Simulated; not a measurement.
CdSe (F-43m):

```
Cd Se
1.0
     0.00000    3.07027    3.07027
     3.07027    0.00000    3.07027
     3.07027    3.07027    0.00000
Cd Se
1 1
Direct
  0.00000 0.00000 0.00000
  0.25000 0.25000 0.25000
```

Q: How large are the leading components of χ(2) far below the gap, by density functional theory with PBE, without spin-orbit coupling?

A: By program:

```tsv
component	unnamed code, PBE, with local fields (pm/V)
xyz	151.5
```

Sizes are given without sign. The space group F-43m has no centre of inversion. A semilocal gap that is too small makes χ(2) too large.

Wall times of the underlying runs (PBE, CdSe, 2 atoms, k-mesh 6×6×6, cutoff 420 eV), all on 4 threads of Arm Neoverse V1, shared host:

| run | wall time |
| --- | --- |
| SCF and bands | 1.7 s |
| dielectric response | 98 s |

[Logs are printed without paths, hosts, clocks, repeated set-up lines and the standing remarks that a program may print on its own settings, such as how far it seeks lower states.]
